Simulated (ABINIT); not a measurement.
# A GW chain in ABINIT: BeSe (F-43m), part 3 of 3

Aim: the G0W0 gap of BeSe (F-43m) on PBE, step by step.

ABINIT 10.8.3; PBE and many-body steps on it, plane waves. Known limits of the many-body steps: not at the basis limit; exchange with frozen shells missing; no spin-orbit coupling; coarse k mesh.

So far. Step 4 (Empty states on the mesh, 4×4×4 mesh, 32 bands): On this mesh the gap is 2.536 eV. Step 5 (Screening, 4×4×4 mesh, 28 bands, screening to 87.1 eV): Local fields lower ε∞ by 12 %. On a Γ-centred mesh this coarse the value itself is usually too large, while a short band sum pulls it down.

The database entry behind the starting cell differs from later determinations by our own check (about 1.3 % short), so it need not match the best structure at ambient conditions.

## (6) Self-energy, 4×4×4 mesh, 28 bands, screening to 87.1 eV

The self-energy is evaluated for the states that the input lists, and the levels follow from it, in one-shot runs by the linearised quasiparticle equation.

This step: G0W0 on PBE, plane waves, norm-conserving pseudopotentials.

Input file run.abi:

```
acell 3*1.0 Angstrom
rprim 
  -0.000000000000 2.535000000000 2.535000000000
  2.535000000000 0.000000000000 2.535000000000
  2.535000000000 2.535000000000 -0.000000000000
ntypat 2
znucl 4 34
natom 2
typat 1 2
xred 
  0.000000000000 0.000000000000 0.000000000000
  0.250000000000 0.250000000000 0.250000000000
pp_dirpath "pseudos"
pseudos "Be.upf, Se.upf"
ecut 39
ngkpt 4 4 4
nshiftk 1
shiftk 0 0 0
kptopt 1
chksymbreak 0
istwfk *1
occopt 1
irdwfk 1
optdriver 4
nband 28
gwcalctyp 0
ecutsigx 39
symsigma 1
nkptgw 2
kptgw 
  0.0000000000 0.0000000000 0.0000000000
  0.5000000000 0.5000000000 0.0000000000
bdgw 
  8 14
  9 12
ecuteps 3.2
irdscr 1
ppmodel 1
indata_prefix "in"
outdata_prefix "out"
tmpdata_prefix "tmp"
```

Launch:

```sh
OMP_NUM_THREADS=1 mpirun -n 4 abinit run.abi > log
```

Numbers of over 12 decimals in the logs are rounded to 6 here.

Output:

```text
.Version 10.8.3 of ABINIT. v10.8.2 released Aug 2026.

 Symmetries : space group F-4 3 m (#216); Bravais cF (face-center cubic)
[... echo of the input left out ...]
== DATASET  1 ==================================================================
-   mpi_nproc: 4, omp_nthreads: 1 (-1 if OMP is not activated)

--- !DatasetInfo
iteration_state: {dtset: 1, }
dimensions: {natom: 2, nkpt: 8, mband: 28, nsppol: 1, nspinor: 1, nspden: 1, mpw: 2637, }
cutoff_energies: {ecut:  39.0, pawecutdg:  -1.0, }
electrons: {nelect:   2.00000000E+01, charge:   0.00000000E+00, occopt:   1.00000000E+00, tsmear:   1.00000000E-02, }

 SIGMA: Calculation of the GW corrections

 Based on a program developped by R.W. Godby, V. Olevano, G. Onida, and L. Reining.
 Incorporated in ABINIT by V. Olevano, G.-M. Rignanese, and M. Torrent.
.Using double precision arithmetic ; gwpc =  8

[... cell and pseudopotentials left out ...]
--------------------------------------------------------------------------------

 ==== K-mesh for the wavefunctions ====
 Number of points in the irreducible wedge :     8
[... list of points left out ...]
 Together with 24 symmetry operations and time-reversal symmetry
 yields    64 points in the full Brillouin Zone.

 ==== Q-mesh for screening function ====
 Number of points in the irreducible wedge :     8
[... list of points left out ...]
 Together with 24 symmetry operations and time-reversal symmetry
 yields    64 points in the full Brillouin Zone.

 vcoul_init : cutoff-mode = AUXILIARY_FUNCTION
 q-points for optical limit:   1
     1)      0.000010    0.000020    0.000030
 setmesh: FFT mesh size selected  =    40x   40x   40
          total number of points  =        64000

 Number of electrons calculated from density =   20.0000; Expected =   20.0000
 average of density, n =  0.090964
 r_s =    1.3794
 omega_plasma =   29.0931 [eV]

 === KS Band Gaps ===
  >>>> For spin  1
   Minimum direct gap =   4.6980 [eV], located at k-point      :   0.0000  0.0000  0.0000
   Fundamental gap    =   2.5364 [eV], Top of valence bands at :   0.0000  0.0000  0.0000
                                       Bottom of conduction at :   0.5000  0.5000  0.0000
 SIGMA fundamental parameters:
 PLASMON POLE MODEL  1
 number of plane-waves for SigmaX                 2637
 number of plane-waves for SigmaC and W             59
 number of plane-waves for wavefunctions          2637
 number of bands                                    28
 number of independent spin polarizations            1
 number of spinorial components                      1
 number of k-points in IBZ                           8
 number of q-points in IBZ                           8
 number of symmetry operations                      24
 number of k-points in BZ                           64
 number of q-points in BZ                           64
 number of frequencies for dSigma/dE                 9
 frequency step for dSigma/dE [eV]                0.25
 number of omega for Sigma on real axis              0
 max omega for Sigma on real axis  [eV]           0.00
 zcut for avoiding poles [eV]                     0.10

 EPSILON^-1 parameters (SCR file):
 dimension of the eps^-1 matrix on file             59
 dimension of the eps^-1 matrix used                59
 number of plane-waves for wavefunctions          2637
 number of bands                                    28
 number of q-points in IBZ                           8
 number of frequencies                               2
 number of real frequencies                          1
 number of imag frequencies                          1

 matrix elements of self-energy operator (all in [eV])

 Perturbative Calculation

--- !SelfEnergy_ee
iteration_state: {dtset: 1, }
kpoint     : [   0.000,    0.000,    0.000, ]
spin       : 1
KS_gap     :    4.698
QP_gap     :    6.425
Delta_QP_KS:    1.727
data: !SigmaeeData |
     Band     E0 <VxcDFT>   SigX SigC(E0)      Z dSigC/dE  Sig(E)    E-E0       E
        8   4.095 -14.348 -18.023   2.443   0.816  -0.226 -15.353  -1.005   3.090
        9   4.095 -14.348 -18.023   2.443   0.816  -0.226 -15.353  -1.005   3.090
       10   4.095 -14.348 -18.023   2.443   0.816  -0.226 -15.353  -1.005   3.090
       11   8.793 -12.390  -7.761  -3.750   0.822  -0.216 -11.668   0.722   9.515
       12   9.119 -10.924  -5.780  -3.645   0.819  -0.222  -9.698   1.226  10.345
       13   9.119 -10.924  -5.780  -3.645   0.819  -0.222  -9.698   1.226  10.345
       14   9.119 -10.924  -5.780  -3.645   0.819  -0.222  -9.698   1.226  10.345

--- !SelfEnergy_ee
iteration_state: {dtset: 1, }
kpoint     : [   0.500,    0.500,    0.000, ]
spin       : 1
KS_gap     :    5.347
QP_gap     :    7.081
Delta_QP_KS:    1.734
data: !SigmaeeData |
     Band     E0 <VxcDFT>   SigX SigC(E0)      Z dSigC/dE  Sig(E)    E-E0       E
        9   1.285 -12.815 -17.053   2.906   0.799  -0.251 -13.880  -1.065   0.220
       10   1.285 -12.815 -17.053   2.906   0.799  -0.251 -13.880  -1.065   0.220
       11   6.631  -9.438  -5.262  -3.372   0.831  -0.203  -8.769   0.669   7.300
       12   8.295 -10.266  -5.601  -3.467   0.827  -0.210  -9.276   0.991   9.285

== END DATASET(S) ==============================================================
================================================================================

 -outvars: echo values of variables after computation  --------
           etotal      0.0000000000E+00
            nband          28
             nkpt           8
          spgroup         216
 [... the other variables as echoed above ...]

 Calculation completed.
```

Elapsed: 2.3 s, on 4 MPI ranks of Arm Neoverse V2, shared host; peak memory 0.14 GiB; 8.7 s of CPU time.

This step gave:

```
G0W0 gap on the points computed              : 4.21 eV
starting gap on the mesh                     : 2.536 eV
k of the valence top                         : 0, 0, 0
k of the conduction bottom                   : 0.5, 0.5, 0
Z at the valence top                         : 0.816
Z at the conduction bottom                   : 0.831
least direct G0W0 gap on the computed points : 6.425 eV
```

The gap on the mesh goes from 2.54 eV to 4.21 eV, a correction of +1.67 eV.

Limits: finite bands, cutoff and mesh; exchange with frozen shells missing; no spin-orbit coupling; coarse k mesh. v1 is the top filled band, c1 the lowest empty one. The levels before and after the correction (eV, zero at the valence-band top of each column):

```
           conduction bottom  valence top
Kohn-Sham               2.54         0.00
     G0W0               4.21         0.00
```

```
                       level  energy (eV)
Kohn-Sham            Γ v3-v1        0.000
Kohn-Sham               Γ c1        4.698
Kohn-Sham            Γ c2-c4        5.024
Kohn-Sham  (0.5 0.5 0) v2-v1       -2.810
Kohn-Sham     (0.5 0.5 0) c1        2.536
Kohn-Sham     (0.5 0.5 0) c2        4.200
     G0W0            Γ v3-v1        0.000
     G0W0               Γ c1        6.425
     G0W0            Γ c2-c4        7.255
     G0W0  (0.5 0.5 0) v2-v1       -2.870
     G0W0     (0.5 0.5 0) c1        4.210
     G0W0     (0.5 0.5 0) c2        6.195
```

## (7) Where the time went

Times are wall times on 4 MPI ranks of Arm Neoverse V2, shared host, good to a factor of about two.

```
                          step   time  share  memory (GiB)
                  ground state   11 s   37 %           0.3
bands along the symmetry lines  8.6 s   29 %          0.28
      empty states on the mesh  4.1 s   14 %          0.26
                     screening  3.8 s   13 %           0.4
                   self-energy  2.3 s    8 %          0.14
```

## (8) Summary of results

```
PBE gap              : 2.54 eV, indirect
G0W0 gap on the mesh : 4.21 eV
GW settings          : 4×4×4 mesh, 28 bands, screening to 87.1 eV, Godby-Needs plasmon pole
known limits         : not at the basis limit; exchange with frozen shells missing; no spin-orbit coupling; coarse k mesh
```

What this shows: G0W0 moves the gap on the mesh from 2.54 eV to 4.21 eV (+1.67 eV), with Z of 0.82 and 0.83 at the edges. Local fields lower the RPA ε∞ on this mesh from 7.89 to 6.91; a Γ-centred mesh this coarse tends to raise both, most where the direct gap is narrow, while a short band sum lowers them. Only 2 of the mesh's irreducible points were corrected, so a valley elsewhere could overtake. Bands and cutoff are finite, so the gap is not at the basis limit. The miss can reach some tenths of an eV and take either sign; the mesh is an error of its own. In the G0W0 run levels were corrected at 2 k points alone, so a gap called «on the mesh» is the least over those, and an edge elsewhere would be missed. The 4×4×4 mesh is coarse for this cell, which bears on the long-range parts of exchange and screening. The norm-conserving file of at least one element keeps a d shell over frozen s and p shells of the same row. Exchange with those shells is missing from the self-energy, an error of 0.3 to 0.9 eV in cases checked, whose sign depends on which edge lies on those atoms. The many-body steps are scalar-relativistic: spin-orbit coupling is not in them.

[Paths, hosts, dates, memory and timing lines, banners, echoed tables and standing remarks are left out of the program output.]

[Logs are printed without paths, hosts, clocks, repeated set-up lines and the standing remarks that a program may print on its own settings, such as how far it seeks lower states.]

[Runs of the session that timed out or met a known fault of the program may be left out.]

[Hosts, paths, dates, database ids (printed as entryN), source tags and the programs' standing remarks are cut or masked in the printed files.]

[G0W0 gaps are taken among the corrected bands and points alone; a level outside them can change the order at an edge.]

[Where the unnamed code stands beside ABINIT at settings called matched, ABINIT's density can come from a denser mesh and the files from another edition; pairs whose starting gaps differed by over 0.03 eV were left out, so agreement reads better than it is.]
